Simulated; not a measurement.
# Bands by layer and vacuum level of bilayer T-MnCl2, part 2 of 4

Wanted: the bands by layer, the work function or ionisation potential, and valence spectra of bilayer T-MnCl2.

DFT, r2SCAN, plane-wave PAW, default files, scalar-relativistic.

So far, gap on the k-mesh (eV): step 2 (the crystal that the slab is cut from) 2.87.

## 3. Relaxation

System of this step: MnCl2. The cell holds 6 atoms: 4 Cl and 2 Mn. Cell: a = 3.686 Å, b = 3.686 Å, c = 23.735 Å, α = 90.0°, β = 90.0°, γ = 120.0°. It derives from MnCl2. How the cell was made: sheets cut from a layered crystal; 2 sheets. Regions: L1, 1 atom (1 Cl); L2, 1 atom (1 Mn); L3, 1 atom (1 Cl); rest, 3 atoms (2 Cl and 1 Mn). Vacuum lies along c.

The cut or typed positions aren't at rest, and spectra shift with geometry, so the relaxation comes first. A dispersion term is on, which sets the spacing of the sheets.

Contents of input.yaml:

```yaml
crystal:
  lattice:
    - [3.686, 0.0, 0.0]
    - [-1.843, 3.192169638, 0.0]
    - [0.0, 0.0, 23.735]
  atoms:
    - { symbol: Cl, position: [0.0, 0.0, 0.684010954] }
    - { symbol: Mn, position: [0.333333333, 0.666666667, 0.62267397], spin: 4.0 }
    - { symbol: Cl, position: [0.666666667, 0.333333333, 0.561336985] }
    - { symbol: Cl, position: [0.333333333, 0.666666667, 0.438663015] }
    - { symbol: Mn, position: [0.666666667, 0.333333333, 0.37732603], spin: 4.0 }
    - { symbol: Cl, position: [0.0, 0.0, 0.315989046] }
magnetization:
  spin_polarized: true
kpoints:
  mp_grid: { grid: [6, 6, 1] }
scf:
  occupations: { method: fermi_dirac, width: 0.02 }
  n_extra_bands: 8
hamiltonian:
  xc: r2scan
  pseudopotentials: { kind: paw }
  dispersion: d3bj
output:
  forces: true
  write_potential: true
  volumetric_format: []
relax:
  f_tol: 0.03
  max_steps: 45
```

Run with:

```sh
$ dft run input.yaml --threads 4 --pin off --max-ram 12288MiB --backend cpu --events-out ev --progress --plain --runs-dir out
```

Numbers of over 12 decimals in the logs are rounded to 6 here.

Log:

```text
Warning: the band count 37 (scf.n_extra_bands) hosts the net moment |M| = 8.0000 μB (N_el = 58) but caps the reachable moment at 2·n_bands − N_el = 16.0000 μB, below the 40 bands that the automatic rule leaves for it — a moment growing past the seed, or the majority channel's smearing tail, pins there with fewer empty majority states than that count leaves; raise or omit scf.n_extra_bands unless the cap is intended
Warning: the engine holds no damping parameters fitted to this dispersion correction and functional, so the run takes those fitted to r2scan beside the three-body term, which d3bj leaves out (hamiltonian.dispersion, under Limitations)
[...]
Crystal: 6 atoms, lattice volume = 279.274 Å³
Basis set: ecut = 500 eV, 7119 PW (Γ), exchange–correlation on 108×108×720 points (64 copies of the dense FFT grid, shifted against one another)
Bands: 37, of which v1, the nominal top of the filled ones, is band 29 counted from 1 (28 counted from 0)
Symmetry: 12 space group operations
[...]
k-points: 7 of 36
[...]
Starting moments: Σ|m| = 8 μB on 2 of 6 sites
[...]
iter 1 solved again at ethr=2.65e-3 eV; its pass at ethr=3.10e-3 eV (dr2=1.54e0 eV) is discarded
SCF iter   1: F=—  HF=-12150.527517 eV  |F-HF|=—  |Δ(HF+E_count)|=         —  Δρ=4.11e-2 (↑4.11e-2 ↓2.67e-2)  dr2=1.58e0  dr2_τ=3.76e-2  dr2_m=2.66e0  M=10.000 μB ∫|m|=10.000 μB  β_m=1.00  ethr=2.65e-3  ⟨swp⟩=2.0  Hψ=3252  notcnv=0
[...]
spin=Collinear: Resta preconditioning applied to the charge; magnetization (m = ρ↑ − ρ↓) channel mixes plain (no charge-response kernel on spin).
SCF iter   2: F=—  HF=-12150.341972 eV  |F-HF|=—  |Δ(HF+E_count)|=   1.86e-1  Δρ=8.50e-3 (↑7.66e-3 ↓8.50e-3)  dr2=6.39e-1  dr2_τ=1.32e-2  dr2_m=3.97e-3  M=10.000 μB ∫|m|=10.000 μB  β_m=1.00  ethr=2.65e-3  ⟨swp⟩=2.1  Hψ=1085  notcnv=0  κ⁻¹=1.0e0(r=1)
[...]
SCF iter  10: F=-12152.222378 eV  HF=-12152.222375 eV  |F-HF|=2.59e-6  |Δ(HF+E_count)|=   2.63e-5  Δρ=6.90e-6 (↑6.73e-6 ↓6.90e-6)  dr2=7.62e-7  dr2_τ=7.64e-9  dr2_m=6.26e-9  M=10.000 μB ∫|m|=10.003 μB  ethr=2.04e-8  ⟨swp⟩=8.4  Hψ=3930  notcnv=0
SCF 1 converged in 10 iterations: F = -12152.222378 eV  dr2 = 7.62e-7
[...]
relax step   1: F+E_penalty+E_count = -12152.22237792 eV  Δ(F+E_penalty+E_count) = +0.000e0 eV  max|allowed force component| = 5.527e-1 eV/Å  Δτ_max = 0.0000 Å  (10 SCF iters, dr2 threshold 2.25e-5 eV, accepted)
[...]
Starting moments: Σ|m| = 8 μB on 2 of 6 sites; this step starts from the density that it was given
[...]
SCF iter   8: F=-12152.278882 eV  HF=-12152.278881 eV  |F-HF|=1.15e-6  |Δ(HF+E_count)|=   9.70e-6  Δρ=1.52e-5 (↑1.42e-5 ↓1.52e-5)  dr2=1.42e-6  dr2_τ=3.34e-8  dr2_m=6.81e-8  M=10.000 μB ∫|m|=10.002 μB  ethr=1.47e-8  ⟨swp⟩=8.2  Hψ=3887  notcnv=0
SCF 2 converged in 8 iterations: F = -12152.278882 eV  dr2 = 1.42e-6
relax step   2: F+E_penalty+E_count = -12152.27888209 eV  Δ(F+E_penalty+E_count) = -5.650e-2 eV  max|allowed force component| = 2.711e-1 eV/Å  Δτ_max = 0.1922 Å  (8 SCF iters, dr2 threshold 1.91e-5 eV, accepted)
SCF iter   1: F=—  HF=-12152.029873 eV  |F-HF|=—  |Δ(HF+E_count)|=         —  Δρ=6.06e-3 (↑6.06e-3 ↓3.28e-3)  dr2=3.77e-2  dr2_τ=2.27e-1  dr2_m=4.73e-2  M=10.000 μB ∫|m|=10.002 μB  β_m=1.00  ethr=8.51e-4  ⟨swp⟩=4.5  Hψ=1761  notcnv=0  defer=21
[...]
SCF iter   8: F=-12152.298502 eV  HF=-12152.298502 eV  |F-HF|=3.44e-7  |Δ(HF+E_count)|=   2.89e-6  Δρ=8.30e-6 (↑8.30e-6 ↓7.72e-6)  dr2=4.06e-7  dr2_τ=7.79e-9  dr2_m=1.36e-8  M=10.000 μB ∫|m|=10.002 μB  ethr=4.76e-9  ⟨swp⟩=7.8  Hψ=3787  notcnv=0
SCF 3 converged in 8 iterations: F = -12152.298502 eV  dr2 = 4.06e-7
relax step   3: F+E_penalty+E_count = -12152.29850233 eV  Δ(F+E_penalty+E_count) = -1.962e-2 eV  max|allowed force component| = 2.433e-2 eV/Å  Δτ_max = 0.1036 Å  (8 SCF iters, dr2 threshold 4.59e-6 eV, accepted)
[...]
SCF iter   3: F=-12152.298502 eV  HF=-12152.298502 eV  |F-HF|=6.08e-8  |Δ(HF+E_count)|=   1.88e-7  Δρ=2.93e-6 (↑2.70e-6 ↓2.93e-6)  dr2=5.98e-8  dr2_τ=1.49e-9  dr2_m=8.01e-10  M=10.000 μB ∫|m|=10.002 μB  ethr=1.72e-10  ⟨swp⟩=6.9  Hψ=3366  notcnv=0
SCF 4 converged in 3 iterations: F = -12152.298502 eV  dr2 = 5.98e-8
relax step   4: F+E_penalty+E_count = -12152.29850242 eV  Δ(F+E_penalty+E_count) = -9.449e-8 eV  max|allowed force component| = 2.407e-2 eV/Å  Δτ_max = 0.0000 Å  (3 SCF iters, accepted)
NSCF: frozen V_eff on 7 k-points
the band table was solved once a step of the walk had ended and its energy, with any forces and stress, was formed, with the checks that follow a solve (2704 applications of the Hamiltonian). They found nothing against the state; the energy, forces and stress were not computed again (output.eigenvalues in the input reference)
[...]
SCF iter   2: F=-12152.298502 eV  HF=-12152.298502 eV  |F-HF|=3.60e-8  |Δ(HF+E_count)|=   3.19e-8  Δρ=2.09e-6 (↑2.02e-6 ↓2.09e-6)  dr2=3.43e-8  dr2_τ=6.14e-10  dr2_m=3.61e-11  M=10.000 μB ∫|m|=10.002 μB  ethr=9.75e-11  ⟨swp⟩=6.5  Hψ=3126  notcnv=0
SCF 5 converged in 2 iterations: F = -12152.298502 eV  dr2 = 3.43e-8
[...]
WARN: The output density's exchange-correlation potential varies sharply where the density is thin. Do not read a vacuum level from v_tot or v_xc, or from such a field of the output density. On a cell that repeats whose density bears no net charge and no dipole along the vacuum's axis use v_es (v_loc + v_h of the components); under efield.dipole_correction with no amplitude use v_es + v_field, which holds any externa [...]
an SCF from antiferromagnetic starting moments (0.00, -4.59, 0.00, 0.00, 4.59, 0.00 Bohr magnetons, atom by atom) was not made, so that it is not known whether that order lies lower: the deck asks for what bars it, or types moments that do (magnetization.spin_polarized, in the input reference, names some of the keys), or the run goes by scf.lower_state_search: light, the default, which as a rule tries one only behind [...]
SCF converged after 2 iterations
Stability not checked: this state was not tested for a lower state beside it, because the mixer in use, unlike msr1, does not test its closes by its own steps (another_mixer; see scf.mixing.algorithm and scf.lower_state_search)
Magnetization: 10.0000 μB (34.0000 up, 24.0000 down)
Absolute magnetization: 10.0019 μB (∫|ρ↑−ρ↓|, with the PAW one-centre terms)
[...]
Per-site moments (μB) at R_I (Å): [(0.099922, 1.046939), (4.458043, 1.045608), (0.100349, 1.045608), (0.100349, 1.045608), (4.458043, 1.045608), (0.099922, 1.046939)]
Free energy (F): -12152.298502 eV
[...]
Internal energy: -12152.298502 eV  (E = F + TS)
E sigma→0 (E₀):  -12152.298502 eV
Fermi energy:    0.080256 eV
[...]
--- Forces (eV/Å), atoms counted from 1 ---
  atom   1  Cl    -0.00000000     0.00000000     0.01516058
  atom   2  Mn    -0.00000000     0.00000000    -0.00049918
  atom   3  Cl     0.00000000    -0.00000000    -0.02402158
  atom   4  Cl     0.00000000     0.00000000     0.02402158
  atom   5  Mn     0.00000000    -0.00000000     0.00049918
  atom   6  Cl     0.00000000    -0.00000000    -0.01516058
  max |Σ_I F_I| component: 1.39e-17 eV/Å
--- Band table (eV; the first three rows and the last of 14) ---
  k-point 0 ↑: bands = [... 25 lower, -3.3255, -3.3255, -3.3092, -3.0960, -3.0216, -1.3710, -1.3710, -1.3411, ... 4 higher]
  k-point 1 ↑: bands = [... 25 lower, -3.2803, -3.0895, -3.0576, -2.9108, -2.8008, -1.8059, -1.7060, -1.4732, ... 4 higher]
  k-point 2 ↑: bands = [... 25 lower, -3.4543, -3.1750, -3.1553, -3.0410, -2.9670, -1.8613, -1.6415, -1.5149, ... 4 higher]
  k-point 6 ↓: bands = [... 25 lower, 2.2241, 2.4192, 2.4263, 2.4295, 2.4295, 3.0601, 3.1311, 3.1311, ... 4 higher]
--- Relaxed structure (4 steps of the walk, 4 accepted, 0 SCFs on fresh bases) ---
  F+E_penalty+E_count = -12152.29850242 eV   max|allowed force component| = 2.407e-2 eV/Å
  atoms:
    - { symbol: Cl, position: [-6.313801769940144e-19, 0, 0.681361] }
    - { symbol: Mn, position: [0.333333, 0.666667, 0.623092] }
    - { symbol: Cl, position: [0.666667, 0.333333, 0.565073] }
    - { symbol: Cl, position: [0.333333, 0.666667, 0.434927] }
    - { symbol: Mn, position: [0.666667, 0.333333, 0.376908] }
    - { symbol: Cl, position: [6.313801769939529e-19, 0, 0.318639] }
```

Elapsed: 16 s, on 4 threads of Intel Xeon 6975P-C (Granite Rapids), shared host; peak memory 1.3 GiB; 58 s of CPU time.

Relaxation path:

```tsv
step	energy less that of the first step (eV)	largest force component (eV/Å)
1	0.0000	0.5527
2	-0.0565	0.2711
3	-0.0761	0.0243
4	-0.0761	0.0241
```

Forces are held to the 12 operations that the run works with; a distortion that breaks them can't arise in this run.

The atoms that moved most (Å):

```tsv
atom	dx	dy	dz	length
Cl3	0.000	0.000	0.089	0.089
Cl4	0.000	0.000	-0.089	0.089
Cl1	0.000	0.000	-0.063	0.063
Cl6	0.000	0.000	0.063	0.063
Mn2	0.000	0.000	0.010	0.010
Mn5	0.000	0.000	-0.010	0.010
```

The relaxed structure:

```xyz
6
Lattice="3.6860 0.0000 0.0000 -1.8430 3.1922 0.0000 0.0000 0.0000 23.7350" Properties=species:S:1:pos:R:3
Cl    0.0000    0.0000   16.1721
Mn    0.0000    2.1281   14.7891
Cl    1.8430    1.0641   13.4120
Cl    0.0000    2.1281   10.3230
Mn    1.8430    1.0641    8.9459
Cl    0.0000    0.0000    7.5629
```

This step gave:

* free energy: -12152.2985 eV
* Fermi energy: 0.08026 eV
* magnetization: 10.00 μB
* absolute magnetization: 10.00 μB
* site moments: 0.09992, 4.458, 0.1003, 0.1003, 4.458, 0.09992 μB
* gap on the k-mesh: 2.846 eV
* ionisation potential, upper face: 6.845 eV
* upper vacuum level less the lowest empty level (Kohn–Sham affinity): 3.999 eV
* ionisation potential, lower face: 6.845 eV

The relaxation ends 13 meV an atom lower, with a largest force component of 0.024 eV/Å.

## 4. Bands by layer

The main run: bands along the zone's path, each state's share in the top and middle regions, the DOS and the planar potential.

Contents of input.yaml:

```yaml
crystal:
  lattice:
    - [3.6859999998, 0.0, 0.0]
    - [-1.8429999999, 3.1921696382, 0.0]
    - [0.0, 0.0, 23.735]
  atoms:
    - { symbol: Cl, position: [0.0, 0.0, 0.6813614288] }
    - { symbol: Mn, position: [0.3333333333, 0.6666666667, 0.6230921631], spin: 4.0 }
    - { symbol: Cl, position: [0.6666666667, 0.3333333333, 0.5650726178] }
    - { symbol: Cl, position: [0.3333333333, 0.6666666667, 0.4349273822] }
    - { symbol: Mn, position: [0.6666666667, 0.3333333333, 0.3769078369], spin: 4.0 }
    - { symbol: Cl, position: [0.0, 0.0, 0.3186385712] }
magnetization:
  spin_polarized: true
kpoints:
  mp_grid: { grid: [12, 12, 1] }
scf:
  occupations: { method: fermi_dirac, width: 0.02 }
  n_extra_bands: 9
hamiltonian:
  xc: r2scan
  pseudopotentials: { kind: paw }
output:
  forces: true
  write_potential: true
  volumetric_format: []
  efg: { contact_densities: true }
  dos:
    projected: true
    de: 0.05
    e_range: [-30, 12]
    method: { smearing: { sigma: 0.12, scheme: gaussian } }
  eigenstates:
    kpoints:
      - [0.33333333, 0.33333333, 0.0]
      - [0.31666667, 0.31666667, 0.0]
      - [0.3, 0.3, 0.0]
      - [0.28333333, 0.28333333, 0.0]
      - [0.26666667, 0.26666667, 0.0]
      - [0.25, 0.25, 0.0]
      # [... 40 more points ...]
      - [0.36666667, 0.26666667, 0.0]
      - [0.35, 0.3, 0.0]
    e_range: [-8.0, 6.0]
    unfold:
      supercell_matrix: [[1, 0, 0], [0, 1, 0], [0, 0, 1]]
      layers:
        axis: 3
        edges: [0.150112, 0.405918, 0.41272, 0.58728, 0.594082, 0.849888]
```

Log:

```text
[...]
Crystal: 6 atoms, lattice volume = 279.274 Å³
Basis set: ecut = 500 eV, 7119 PW (Γ), exchange–correlation on 108×108×720 points (64 copies of the dense FFT grid, shifted against one another)
Bands: 38, of which v1, the nominal top of the filled ones, is band 29 counted from 1 (28 counted from 0)
Symmetry: 12 space group operations
[...]
k-points: 19 of 144
[...]
Starting moments: Σ|m| = 8 μB on 2 of 6 sites
[...]
SCF iter  14: F=-12151.736640 eV  HF=-12151.736640 eV  |F-HF|=5.79e-9  |Δ(HF+E_count)|=   2.66e-8  Δρ=5.68e-7 (↑4.85e-7 ↓5.68e-7)  dr2=2.92e-9  dr2_τ=4.56e-11  dr2_m=8.20e-11  M=10.000 μB ∫|m|=10.002 μB  ethr=1.17e-11  ⟨swp⟩=7.5  Hψ=9206  notcnv=0
SCF 1 converged in 14 iterations: F = -12151.736640 eV  dr2 = 2.92e-9
[...]
SCF converged after 14 iterations
Magnetization: 10.0000 μB (34.0000 up, 24.0000 down)
Absolute magnetization: 10.0019 μB (∫|ρ↑−ρ↓|, with the PAW one-centre terms)
[...]
Per-site moments (μB) at R_I (Å): [(0.099919, 1.046939), (4.458024, 1.045608), (0.100344, 1.045608), (0.100344, 1.045608), (4.458024, 1.045608), (0.099919, 1.046939)]
Free energy (F): -12151.736640 eV
[...]
Internal energy: -12151.736640 eV  (E = F + TS)
E sigma→0 (E₀):  -12151.736640 eV
Fermi energy:    0.081945 eV
[...]
--- Forces (eV/Å), atoms counted from 1 ---
  atom   1  Cl    -0.00000000     0.00000000     0.03734553
  atom   2  Mn    -0.00000000     0.00000000     0.02436303
  atom   3  Cl    -0.00000000    -0.00000000    -0.01189571
  atom   4  Cl    -0.00000000     0.00000000     0.01189571
  atom   5  Mn     0.00000000    -0.00000000    -0.02436303
  atom   6  Cl    -0.00000000    -0.00000000    -0.03734553
  max |Σ_I F_I| component: 3.24e-17 eV/Å
[...]
atom   1  Cl V_zz =    -2.301960   η = 0.0000   by run symmetry: allowed
[...]
atom   2  Mn V_zz =    +0.890506   η = 0.0000   by run symmetry: allowed
[...]
atom   3  Cl V_zz =    -2.435313   η = 0.0000   by run symmetry: allowed
[...]
atom   4  Cl V_zz =    -2.435313   η = 0.0000   by run symmetry: allowed
[...]
atom   5  Mn V_zz =    +0.890506   η = 0.0000   by run symmetry: allowed
[...]
atom   6  Cl V_zz =    -2.301960   η = 0.0000   by run symmetry: allowed
[...]
--- Band table (eV; the first three rows and the last of 38) ---
  k-point 0 ↑: bands = [... 25 lower, -3.3257, -3.3257, -3.3093, -3.0960, -3.0216, -1.3711, -1.3711, -1.3412, ... 5 higher]
  k-point 1 ↑: bands = [... 25 lower, -3.2757, -3.2239, -3.1894, -2.9757, -2.8802, -1.5050, -1.4859, -1.4047, ... 5 higher]
  k-point 2 ↑: bands = [... 25 lower, -3.2805, -3.0896, -3.0577, -2.9108, -2.8009, -1.8060, -1.7061, -1.4732, ... 5 higher]
  k-point 18 ↓: bands = [... 25 lower, 2.2241, 2.4192, 2.4263, 2.4295, 2.4295, 3.0601, 3.1310, 3.1310, ... 5 higher]
```

It took 20 s on 4 threads; peak memory 1.5 GiB.

This step gave:

```
free energy                                    : -12151.7366 eV
Fermi energy                                   : 0.08195 eV
share of occupied states in no projected shell : 0.0064 of the occupied states in the window
```

A(k,E), total, spin up over k along the path and E. Zero: valence-band maximum.

Ten even steps from '0' (0.0 eV⁻¹) to '9' (11.6 eV⁻¹), each cell a mean:
```
222222210021112100000000001222
000000011000100012112211121000
000000000111111100000000000000
000000000011111000000000000000
000000000000000000000000000000
000000000000000000000000000000
000000000000000000000000000000
000000000000000000000000000000
000000000000000000000000000000
000000000000000000000000000000
000000000000000000000000000000
333333344444444443334444444433
111111111000000011111000000111
111222333321112233211000000111
666555566678987666656666676666
000122212466566432333322211000
333211234200000232223344443333
555565431101110113444444456655
444434455554445554433333322344
333333222222222222233211112333
000000000000000000000122211000
000000000000000000000000000000
```
Columns: k along the path (Å⁻¹) from 0 to 2.69; rows upwards: E (eV) from -6.28 to 6.51.

A(k,E), total, spin dn over k along the path and E. Zero: valence-band maximum.

Values in eV⁻¹, 12 rows by 16 columns, each cell a mean:
```
0.1 0.1 0.1 0.1 0.6 1.7 1.7 1.7 1.3 0.2 0.1 0.2 0.3 0.2 0.1 0.1
2.4 2.3 1.8 1.1 0.7 1.1 2.1 1.5 0.9 1.0 1.8 2.8 3.2 2.9 2.5 2.4
6.2 6.2 6.4 6.8 6.6 5.8 5.0 5.4 6.2 6.2 5.3 4.3 4.1 4.3 5.2 6.2
0.4 0.5 0.8 1.2 1.7 2.2 2.6 2.4 1.9 1.8 1.8 1.8 1.9 1.8 1.2 0.4
0.1 0.1 0.1 0.1 0.1 0.1 0.1 0.1 0.1 0.1 0.1 0.1 0.1 0.1 0.1 0.1
0.0 0.0 0.0 0.1 0.1 0.1 0.1 0.1 0.1 0.1 0.1 0.1 0.1 0.0 0.0 0.0
0.1 0.1 0.1 0.1 0.1 0.1 0.1 0.1 0.1 0.1 0.1 0.1 0.1 0.1 0.1 0.1
0.2 0.2 0.5 1.3 1.9 3.0 4.1 3.6 2.4 1.5 0.8 0.3 0.2 0.2 0.2 0.2
4.0 4.8 4.9 4.8 5.2 5.2 4.6 5.0 5.1 5.2 5.5 6.4 6.7 6.2 4.8 4.0
4.8 3.9 3.9 3.9 2.9 1.6 1.1 1.3 2.4 3.2 2.9 1.8 1.3 2.0 3.6 4.8
1.8 2.0 1.6 0.8 0.8 1.0 1.0 1.0 0.9 0.8 1.7 2.4 2.6 2.5 2.2 1.9
0.1 0.1 0.1 0.1 0.1 0.1 0.1 0.1 0.1 0.1 0.1 0.1 0.1 0.1 0.1 0.1
```
Columns: k along the path (Å⁻¹) from 0 to 2.69; rows upwards: E (eV) from -6.28 to 6.51.

A(k,E), top over k along the path and E. Zero: valence-band maximum.

Ten even steps from '0' (0.04 eV⁻¹) to '9' (6.15 eV⁻¹), each cell a mean:
```
111111100121112100000000000111
000000011011111011111111110000
000000000111111100000011100000
444433333344444323344444444444
444333333321112234444444444444
223344444455555443211000012222
000000000000000000011111110000
000000000000000000000000000000
000000000000000000000000000000
000000000000000000000000000000
000000000000000000000000000000
222222223333333322223333333322
111111111000000011110000000011
111112222221112222211000000111
555565567789998777666666666655
333333333566666543445566644333
333333444321112333334443444333
555555432111111123443333345555
555444444444444444444333333455
222221111111111111122211122222
000000000000000000000011110000
000000000000000000000000000000
```
Columns: k along the path (Å⁻¹) from 0 to 2.69; rows upwards: E (eV) from -6.28 to 6.51.

A(k,E), middle over k along the path and E. Zero: valence-band maximum.

Ten even steps from '_' (0.02 eV⁻¹) to '@' (6.14 eV⁻¹), each cell a mean:
```
..............____..::......::..______________________......
________________..____........____..........____....________
______________________________..____________________________
____________________..........______________________________
____________________________________________________________
______________________......________________________________
____________________________________________________________
____________________________________________________________
____________________________________________________________
____________________________________________________________
____________________________________________________________
..................::::::::::::::............................
____________________________________________________________
____________........................________________________
........::::--==++**##@@@@@@%%****++==--::....____..........
--------======--====++========++======++++++****++====------
========----========::::..::::--------======++++++++++======
==++++++======--::..____________..------::::::::::--==++====
******++========----------------------======--------==++****
::::::::::::..........................::::::::::::::::::::::
__________________________________________..........________
____________________________________________________________
```
Columns: k along the path (Å⁻¹) from 0 to 2.69; rows upwards: E (eV) from -6.28 to 6.51.

(Continued in part 3 of 4.)

[Logs are printed without paths, hosts, clocks, repeated set-up lines and the standing remarks that a program may print on its own settings, such as how far it seeks lower states.]

[Hosts, paths, dates, database ids (printed as entryN), source tags and the programs' standing remarks are cut or masked in the printed files.]

[Maps of the electrostatic potential energy from the program leave out the sawtooth potential of an applied field or a dipole correction, so their vacuum need not be flat; work functions include it.]
